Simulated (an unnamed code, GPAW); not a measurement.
# PtSe2 sheet: optical absorption, part 2 of 2

Wanted: the polarisability per area and the absorbance of a PtSe2 sheet. The cell is first relaxed with the unnamed code.

GPAW 26.7.0; DFT, RPBE, plane-wave PAW (GPAW data sets), scalar-relativistic, RPA, optical limit.

So far: Set-up; Relaxation.

## Step 3: Ground state

The self-consistent density comes first; it also tells whether there is a gap, which decides the occupations and the need for a Drude term.

This step: DFT, RPBE, plane-wave PAW (GPAW data sets), scalar-relativistic, ground state (GPAW 26.7.0).

The cell differs from the one that the last finished run ended in (c 28.862 → 18.531 Å).

File gs.py:

```python
from ase import Atoms
from ase.dft.bandgap import bandgap
from gpaw import GPAW, PW, FermiDirac

atoms = Atoms(['Pt', 'Se', 'Se'],
              cell=[[3.776885510297, -0.000000000029, 0.000000000000],
                    [-1.888442755124, 3.270878799117, 0.000000000000],
                    [0.000000000000, 0.000000000000, 18.531000000000]],
              scaled_positions=[[0.333333333333, 0.666666666667, 0.500000000000],
                                [0.000000000000, 0.000000000000, 0.570684055400],
                                [0.666666666667, 0.333333333333, 0.429315944600]],
              pbc=[True, True, False])
atoms.calc = GPAW(mode=PW(500), xc='RPBE', kpts={'size': (7, 7, 1), 'gamma': True},
                  occupations=FermiDirac(0.05), maxiter=150, txt='gs.txt')
print('energy (eV)', atoms.get_potential_energy())
print('Fermi level (eV)', atoms.calc.get_fermi_level())
print('valence electrons', atoms.calc.get_number_of_electrons())
print('gap (eV)', bandgap(atoms.calc, output=None)[0])
print('direct gap (eV)', bandgap(atoms.calc, direct=True, output=None)[0])
atoms.calc.write('gs.gpw')
```

Started as:

```console
$ OMP_NUM_THREADS=1 python gs.py
```

Numbers of over 12 decimals in the logs are rounded to 6 here.

What it wrote:

```text
__  _  _
 | _ |_)|_||  |
 |__||  | ||/\| - 26.7.0

Versions:
  Python: 3.12.14
  ASE:    3.29.0
  Numpy:  2.5.5
  Scipy:  1.18.1
  Libxc:  7.0.0

Input parameters:
  mode=PW(ecut=500.0),
  kpts=MonkhorstPack(size=(7, 7, 1), gamma=True),
  maxiter=150,
  occupations=Occupations(name='fermi-dirac', width=0.05, fixmagmom=False),
  xc=XC(name='RPBE')

Diagonalizing LCAO Hamiltonian
Converting LCAO to pw mode

       Set

            Se

Atoms  # Å, Bohr magnetons
|   | symbol |        x |        y |         z |    initial magnetic moments |
| 0 |     Pt | 0.000000 | 2.180586 |  9.265500 | ( 0.0000,  0.0000,  0.0000) |
| 1 |     Se | 0.000000 | 0.000000 | 10.575346 | ( 0.0000,  0.0000,  0.0000) |
| 2 |     Se | 1.888443 | 1.090293 |  7.955654 | ( 0.0000,  0.0000,  0.0000) |

Unit cell  # Å
| periodic |         x |         y |         z |   lengths |     angles |
|      yes |  3.776886 | -0.000000 |  0.000000 |  3.776886 |  90.000000 |
|      yes | -1.888443 |  3.270879 |  0.000000 |  3.776886 |  90.000000 |
|       no |  0.000000 |  0.000000 | 18.531000 | 18.531000 | 120.000000 |

Number of symmetries: 6
Symmetry operations  # r_c * U_cc + t_c -> r_c
|   | kind |            matrix            |
| 0 |  σ   |  1, 1, 0,  0,-1, 0,  0, 0, 1 |
| 1 |  E   |  1, 0, 0,  0, 1, 0,  0, 0, 1 |
| 2 |  C3  |  0, 1, 0, -1,-1, 0,  0, 0, 1 |
| 3 |  σ   |  0,-1, 0, -1, 0, 0,  0, 0, 1 |
| 4 |  σ   | -1, 0, 0,  1, 1, 0,  0, 0, 1 |
| 5 |  C3  | -1,-1, 0,  1, 0, 0,  0, 0, 1 |

BZ-sampling:
  Number of BZ points: 49
  Number of IBZ points: 8

  Monkhorst-Pack size: [7, 7, 1]
  Monkhorst-Pack shift: [0, 0, 0]

K-points  # in reciprocal-cell coordinates
|   |                                coordinates |     weight |
| 0 | (  0.00000000,   0.00000000,   0.00000000) | 0.02040816 |
| 1 | (  0.14285714,   0.00000000,   0.00000000) | 0.12244898 |
| 2 | (  0.28571429,  -0.14285714,   0.00000000) | 0.12244898 |
| 3 | (  0.28571429,   0.00000000,   0.00000000) | 0.12244898 |
| 4 | (  0.42857143,  -0.14285714,   0.00000000) | 0.24489796 |
| 5 | (  0.42857143,   0.00000000,   0.00000000) | 0.12244898 |
| 6 | (  0.42857143,   0.28571429,   0.00000000) | 0.12244898 |
| 7 | (  0.42857143,   0.42857143,   0.00000000) | 0.12244898 |

Plane wave coefficients: 5834
Cutoff: 500.0 eV

Spin-components: 1 (collinear spins)
Bands:           20
Projectors:      16
Spin-degeneracy: 2
Datatype:        complex128

Parallelization:
  kpt:    1
  domain: 1
  band:   1

Density:
  Valence electrons: 28.0
  Components: 1
  Grid points: [20 20 96]
  Charge: 0.0  # |e|

Potential:
  Grid points: [20 20 96]

species:
  Pt:
    name:    Platinum
    id:
    Z:       78.0
    valence: 16
    core:    62
    charge:  0.0  # [|e|]
    compensation charges:
      type: gauss
      rc: 0.41  # [Å]
      lmax: 2
    cutoffs:
      filter: 2.26  # [Å]
      core: 2.26  # [Å]
    projectors
    | kind |    occ | energy [eV] | rcut [Å] |
    |   6s |  1.000 |      -5.516 |    1.307 |
    |   5p |  6.000 |     -55.971 |    1.371 |
    |   6p |  0.000 |      -0.856 |    1.371 |
    |   5d |  9.000 |      -6.087 |    1.307 |
    |    s |        |      21.695 |    1.307 |
    |    d |        |      21.125 |    1.307 |

    Using partial waves for Pt as LCAO basis

  Se:
    name:    Selenium
    id:
    Z:       34.0
    valence: 6
    core:    28
    charge:  0.0  # [|e|]
    compensation charges:
      type: gauss
      rc: 0.27  # [Å]
      lmax: 2
    cutoffs:
      filter: 1.77  # [Å]
      core: 2.67  # [Å]
    projectors
    | kind |    occ | energy [eV] | rcut [Å] |
    |   4s |  2.000 |     -17.221 |    0.847 |
    |   4p |  4.000 |      -6.481 |    1.005 |
    |    s |        |       9.991 |    0.847 |
    |    p |        |      20.730 |    1.005 |
    |    d |        |       0.000 |    0.847 |

    Using partial waves for Se as LCAO basis

Reference energy: -632609.518078  # eV

eigensolver:
  PPCG
  Converge bands: occupied
  niter=2

density mixing:
  MSR1-Mixer
  Pratt-step length: 0.05
  Maximum mixing coefficient: 0.75
  Old densities: 10
  SVD Regularization: 0.005
  Good broyden scale: 1.0
  Trust region scale: 1.0
  Backstep threshold: 4.0
  History deletion threshold: 6.0
  Fourier metric: weight=20.0, sigma=0.015

occupation numbers:
  Fermi-Dirac:
    width: 0.0500  # eV

poisson solver:
  ecut: 4000.0  # eV

xc functional:
  name: RPBE with 2 nearest neighbor stencil

convergence criteria:
- Maximum [total energy] change in last 3 cyles: 0.0005 eV / valence electron
- Maximum integral of absolute [dens]ity change: 0.0001 electrons / valence electron
- Maximum integral of absolute [eigenst]ate change: 4e-08 eV^2 / valence electron
maximum number of iterations: 150

SCF iterations
|iter     |      energy | eigst |  dens |
|iter:   1||  -14.275457 | +0.17 |       |
|iter:   2||  -13.914370 | -1.52 | -1.10 |
|iter:   3||  -13.387995 | -1.23 | -1.17 |
|iter:   4||  -13.375524 | -2.48 | -1.56 |
|iter:   5||  -13.366145 | -2.70 | -1.79 |
|iter:   6||  -13.366515c| -3.47 | -2.53 |
|iter:   7||  -13.366700c| -3.97 | -3.08 |
|iter:   8||  -13.366736c| -4.50 | -3.74 |
|iter:   9||  -13.366715c| -4.95 | -3.48 |
|iter:  10||  -13.366718c| -5.35 | -4.33c|
|iter:  11||  -13.366718c| -5.83 | -4.81c|
|iter:  12||  -13.366718c| -6.26 | -5.30c|
|iter:  13||  -13.366718c| -6.74 | -5.84c|
|iter:  14||  -13.366718c| -7.19 | -6.27c|
|iter:  15||  -13.366718c| -7.53c| -6.59c|

Converged in 15 steps
Energy contributions relative to reference atoms: (reference = -632609.518078)

Energy contributions:
  Kinetic:          -2.973273
  Coulomb:          -0.600374
  Zero:             -0.513521
  External:          0.000000
  Xc:               -9.279550
  Entropy:          -0.000000
  Spinorbit:         0.000000
  ----------------------------
  Free energy:     -13.366718
  Extrapolated:    -13.366718

dipole moment: (-7.182081, -11.881365, 0.000138)  # |e|*Ang

Fermi level: -1.464
Eigenvalues  # (at kpt = [0.000, 0.000, 0.000])
| band index |      eig [eV] | occ [0-2] |
|          0 |       -54.895 |     2.000 |
|        ... |               |           |
|          6 |        -7.106 |     2.000 |
|          7 |        -7.053 |     2.000 |
|          8 |        -4.935 |     2.000 |
|          9 |        -4.935 |     2.000 |
|         10 |        -3.383 |     2.000 |
|         11 |        -2.721 |     2.000 |
|         12 |        -2.241 |     2.000 |
|         13 |        -2.241 |     2.000 |
|         14 |         0.626 |     0.000 |
|         15 |         0.626 |     0.000 |
|         16 |         2.243 |     0.000 |
|         17 |         2.988 |     0.000 |
|         18 |         3.420 |     0.000 |
|         19 |         3.437 |     0.000 |

Gap: 1.493 eV
Transition (v -> c):
  (s=0, k=2, n=13, [0.29, -0.14, 0.00]) -> (s=0, k=3, n=14, [0.29, 0.00, 0.00])
Direct/indirect transitions are different
Direct gap: 1.649 eV
Transition at: (s=0, k=2, n=13, [0.29, -0.14, 0.00])
vacuum-level: 3.440  # V

--- standard output ---
energy (eV) -13.366718
Fermi level (eV) -1.463701
valence electrons 28.0
gap (eV) 1.493021
direct gap (eV) 1.649414
```

Read-outs, printed or worked out from the files:

| Property | Result |
| --- | --- |
| energy | -13.37 eV |
| Fermi energy | -1.464 eV |
| gap on the k-mesh | 1.493 eV |
| direct gap on the mesh | 1.649 eV |
| electrons | 28 |

There is a gap, 1.49 eV on this mesh (points off the mesh can give less), so no carriers' term is needed.

## Step 4: Bands for the response

At the fixed density, many empty bands are solved on the mesh of the response, since the spectrum sums over them.

This step: DFT, RPBE, plane-wave PAW (GPAW data sets), scalar-relativistic, bands at fixed density (GPAW 26.7.0).

File nscf.py:

```python
from ase.dft.bandgap import bandgap
from gpaw import GPAW, FermiDirac

calc = GPAW('gs.gpw').fixed_density(kpts={'size': (18, 18, 1), 'gamma': True}, nbands=58, convergence={'bands': 52},
                                    occupations=FermiDirac(0.001), txt='nscf.txt')
print('gap (eV)', bandgap(calc, output=None)[0])
print('direct gap (eV)', bandgap(calc, direct=True, output=None)[0])
print('top band over the Fermi level (eV)', min(calc.get_eigenvalues(kpt=k)[51] for k in range(len(calc.get_ibz_k_points()))) - calc.get_fermi_level())
calc.write('full.gpw', mode='all')
```

Started as:

```console
$ OMP_NUM_THREADS=1 python nscf.py
```

What it wrote:

```text
Diagonalizing LCAO Hamiltonian
Converting LCAO to pw mode
convergence criteria:
- Maximum integral of absolute [eigenst]ate change: 4e-08 eV^2 / valence electron
maximum number of iterations: 150

SCF iterations
|iter     |      energy | eigst |  dens |
|iter:   1||             | +3.52 |       |
|iter:   2||             | +2.09 |       |
|iter:   3||             | +1.11 |       |
|iter:   4||             | -0.09 |       |
|iter:   5||             | -1.15 |       |
|iter:   6||             | -2.07 |       |
|iter:   7||             | -2.88 |       |
|iter:   8||             | -3.70 |       |
|iter:   9||             | -4.45 |       |
|iter:  10||             | -5.20 |       |
|iter:  11||             | -5.88 |       |
|iter:  12||             | -6.51 |       |
|iter:  13||             | -7.01 |       |
|iter:  14||             | -7.39 |       |
|iter:  15||             | -7.71c|       |
SCF steps: 15
  __  _  _
 | _ |_)|_||  |
 |__||  | ||/\| - 26.7.0

Versions:
  Python: 3.12.14
  ASE:    3.29.0
  Numpy:  2.5.5
  Scipy:  1.18.1
  Libxc:  7.0.0

Input parameters:
  mode=PW(ecut=500.0),
  convergence={'bands': 52},
  gpts=array([20, 20, 96]),
  kpts=MonkhorstPack(size=(18, 18, 1), gamma=True),
  maxiter=150,
  nbands=58,
  occupations=Occupations(name='fermi-dirac', width=0.001, fixmagmom=False),
  parallel={},
  xc=XC(name='RPBE')

--- standard output ---
gap (eV) 1.378364
direct gap (eV) 1.469997
top band over the Fermi level (eV) 17.637001
```

Numbers from this step:

```
gap on the k-mesh      : 1.378 eV
direct gap on the mesh : 1.470 eV
```

## Step 5: Dielectric function, RPA

Local fields let the induced charge screen the field inside the cell, which as a rule lowers ε, most along directions where the density is uneven.

This step: DFT, RPBE, plane-wave PAW (GPAW data sets), scalar-relativistic, RPA, optical limit (GPAW 26.7.0).

File df.py:

```python
from gpaw.response.df import DielectricFunction

df = DielectricFunction('full.gpw', frequencies={'type': 'nonlinear', 'domega0': 0.03, 'omega2': 8},
                        ecut=30,
                        eta=0.15,
                        nbands=52,
                        truncation='2D',
                        txt='df.txt')
for direction in ['x', 'z']:
    df.get_polarizability(xc='RPA', direction=direction, filename=f'df_{direction}.csv')
```

Started as:

```console
$ OMP_NUM_THREADS=1 python df.py
```

What it wrote:

```text
Using integrator: PointIntegrator
NonLinearFrequencyDescriptor(from 0.000 to 73.623 eV, 511 points)
Nonperiodic BCs:  [False False  True]
Using integrator: PointIntegrator
NonLinearFrequencyDescriptor(from 0.000 to 73.623 eV, 511 points)
Nonperiodic BCs:  [False False  True]

Calculating chi0 body with:
    Ground state adapter containing:
    Number of spins: 1
    Number of kpoints: 324
    Number of irreducible kpoints: 37
    Number of completely occupied states: 14
    Number of partially occupied states: 14

    Linear response parametrization:
    q_c: [0.0, 0.0, 0.0]
    Number of frequency points: 511
    Planewave cutoff: 30.0
    Number of bands: 52
    Number of planewaves: 95
    Broadening (eta): 0.15

Integrating chi0 body.

Symmetries of q_c:
    Direct symmetries (Uq -> q): 6
    Indirect symmetries (TUq -> q): 6
In total 12 allowed symmetries.

37 groups of equivalent kpoints. 88.580247% reduction.

Integral kind: spectral function

Calculating chi0 optical extensions with:
    Ground state adapter containing:
    Number of spins: 1
    Number of kpoints: 324
    Number of irreducible kpoints: 37
    Number of completely occupied states: 14
    Number of partially occupied states: 14

    Linear response parametrization:
    Number of frequency points: 511
    Planewave cutoff: 30.0
    Number of bands: 52
    Number of planewaves: 95
    Broadening (eta): 0.15
Integrating chi0 head and wings.

Symmetries of q_c:
    Direct symmetries (Uq -> q): 6
    Indirect symmetries (TUq -> q): 6
In total 12 allowed symmetries.

37 groups of equivalent kpoints. 88.580247% reduction.

Integral kind: spectral function wings
```

This step gave:

```
static polarisability along x : 7.126 Å
strongest absorbance peak     : 6.368 eV
peak absorbance               : 15.67 %
```

Values under the direct gap are tails of Lorentzian lines. The absorbance of the free sheet, E ∥ x by photon energy; read off at these points:

photon energy (eV), absorbance of the free sheet, E ∥ x (%) and a bar:
```
     0.00        0.0 
     0.50        0.1 
     1.00        0.5 #
     1.50        5.6 ###########
     2.00       12.0 #######################
     2.50       10.4 ####################
     2.74       11.3 ######################
     3.00       10.0 ###################
     3.50        9.9 ###################
     4.00        7.2 ##############
     4.50        6.0 ############
     5.00        6.1 ############
     5.50        6.1 ############
     6.00       12.1 #######################
     6.39       15.6 ##############################
     6.50       14.9 #############################
     7.00       11.3 ######################
     7.50        6.2 ############
     8.00        5.0 ##########
     8.50        4.0 ########
     9.00        4.1 ########
     9.50        5.4 ##########
    10.00        5.8 ###########
    10.50        6.1 ############
    11.00        7.2 ##############
    11.50        7.1 ##############
    12.00        7.3 ##############
    12.26        9.2 ##################
    12.50        8.3 ################
    13.00        6.7 #############
    13.50        5.4 ##########
    14.00        5.3 ##########
    14.50        4.8 #########
    15.00        5.0 ##########
    15.50        5.4 ##########
    16.00        5.5 ###########
    16.50        5.1 ##########
    17.00        4.4 #########
    17.50        3.9 ########
```

Values under the direct gap are tails of Lorentzian lines. Table of Im polarisability per area by photon energy; read off at these points:

| photon energy (eV) | E ∥ x (Å) | E ∥ z (Å) |
| --- | --- | --- |
| 0.00 | 0 | 0 |
| 0.50 | 0.236 | 8.9e-4 |
| 1.00 | 0.823 | 0.00226 |
| 1.50 | 6.28 | 0.00701 |
| 1.80 | 11.4 | 0.0194 |
| 2.00 | 10.7 | 0.0321 |
| 2.50 | 7.32 | 0.0525 |
| 3.00 | 5.85 | 0.0349 |
| 3.50 | 4.94 | 0.0539 |
| 4.00 | 3.07 | 0.0586 |
| 4.50 | 2.24 | 0.0242 |
| 5.00 | 2.06 | 0.0487 |
| 5.50 | 1.86 | 0.0984 |
| 6.00 | 3.62 | 0.121 |
| 6.33 | 4.62 | 0.110 |
| 6.50 | 4.28 | 0.102 |
| 7.00 | 2.87 | 0.120 |
| 7.50 | 1.39 | 0.122 |
| 8.00 | 1.03 | 0.118 |
| 8.50 | 0.761 | 0.138 |
| 9.00 | 0.737 | 0.142 |
| 9.50 | 0.939 | 0.134 |
| 10.00 | 0.971 | 0.140 |
| 10.50 | 0.970 | 0.167 |
| 11.00 | 1.10 | 0.165 |
| 11.50 | 1.05 | 0.170 |
| 12.00 | 1.03 | 0.216 |
| 12.50 | 1.15 | 0.266 |
| 13.00 | 0.876 | 0.224 |
| 13.50 | 0.668 | 0.258 |
| 14.00 | 0.631 | 0.235 |
| 14.50 | 0.550 | 0.247 |
| 15.00 | 0.556 | 0.222 |
| 15.50 | 0.584 | 0.225 |
| 16.00 | 0.573 | 0.252 |
| 16.50 | 0.513 | 0.329 |
| 17.00 | 0.430 | 0.371 |
| 17.17 | 0.397 | 0.379 |
| 17.50 | 0.367 | 0.366 |

Re polarisability per area against photon energy:

| photon energy (eV) | E ∥ x (Å) | E ∥ z (Å) |
| --- | --- | --- |
| 0.0 | 7.13 | 0.381 |
| 0.5 | 7.48 | 0.383 |
| 1.0 | 8.94 | 0.388 |
| 1.5 | 12.3 | 0.399 |
| 2.0 | 3.48 | 0.409 |
| 2.5 | 1.84 | 0.390 |
| 3.0 | -0.433 | 0.386 |
| 3.5 | -0.691 | 0.401 |
| 4.0 | -1.24 | 0.377 |
| 4.5 | -0.299 | 0.384 |
| 5.0 | 0.0787 | 0.442 |
| 5.5 | 1.15 | 0.420 |
| 6.0 | 1.25 | 0.409 |
| 6.5 | -1.18 | 0.390 |
| 7.0 | -2.16 | 0.406 |
| 7.5 | -1.85 | 0.382 |
| 8.0 | -1.26 | 0.383 |
| 8.5 | -0.887 | 0.405 |
| 9.0 | -0.489 | 0.383 |
| 9.5 | -0.434 | 0.390 |
| 10.0 | -0.308 | 0.401 |
| 10.5 | -0.269 | 0.390 |
| 11.0 | -0.304 | 0.384 |
| 11.5 | -0.494 | 0.421 |
| 12.0 | -0.335 | 0.429 |
| 12.5 | -0.744 | 0.380 |
| 13.0 | -0.807 | 0.360 |
| 13.5 | -0.682 | 0.376 |
| 14.0 | -0.646 | 0.356 |
| 14.5 | -0.594 | 0.353 |
| 15.0 | -0.493 | 0.371 |
| 15.5 | -0.527 | 0.384 |
| 16.0 | -0.570 | 0.437 |
| 16.5 | -0.559 | 0.445 |
| 17.0 | -0.612 | 0.393 |
| 17.5 | -0.551 | 0.343 |

## Step 6: Results

```json
{"static polarisability along x": "7.13 Å", "strongest absorbance peak": "6.37 eV", "peak absorbance": "15.7 %"}
```

In words: At this level (RPBE, RPA) the PtSe2 sheet has a static in-plane polarisability of 7.13 Å and absorbs 9.3 % of green light at normal incidence. In the base run the highest peak of the absorbance is 15.7 % of normally incident light, at 6.37 eV (E ∥ x, up to 18 eV). On the mesh the gap is 1.38 eV and the least direct gap 1.47 eV, so on this mesh the band edges lie at different points. Excitons and phonon-assisted transitions are missing; RPBE gaps are as a rule too small, which pulls the onset down and the polarisability up. Spin-orbit coupling is left out although heavy atoms are present. The sum runs over mesh points, so small or evenly spaced maxima can still be ripples of the mesh. The curves end at 18 eV, about where the summed bands run out. GPAW gives the polarisability directly, with the Coulomb interaction cut off across the sheet. In this version of GPAW the matrix elements of the optical limit are incomplete, which can lower ε − 1 by up to a tenth where first-row anions or d states rule, and shift it by more in d metals.

[Machine, clock and banner lines and Python warnings are left out of the logs.]

[Logs are printed without paths, hosts, clocks, repeated set-up lines and the standing remarks that a program may print on its own settings, such as how far it seeks lower states.]

[Hosts, paths, dates, database ids (printed as entryN), source tags and the programs' standing remarks are cut or masked in the printed files.]
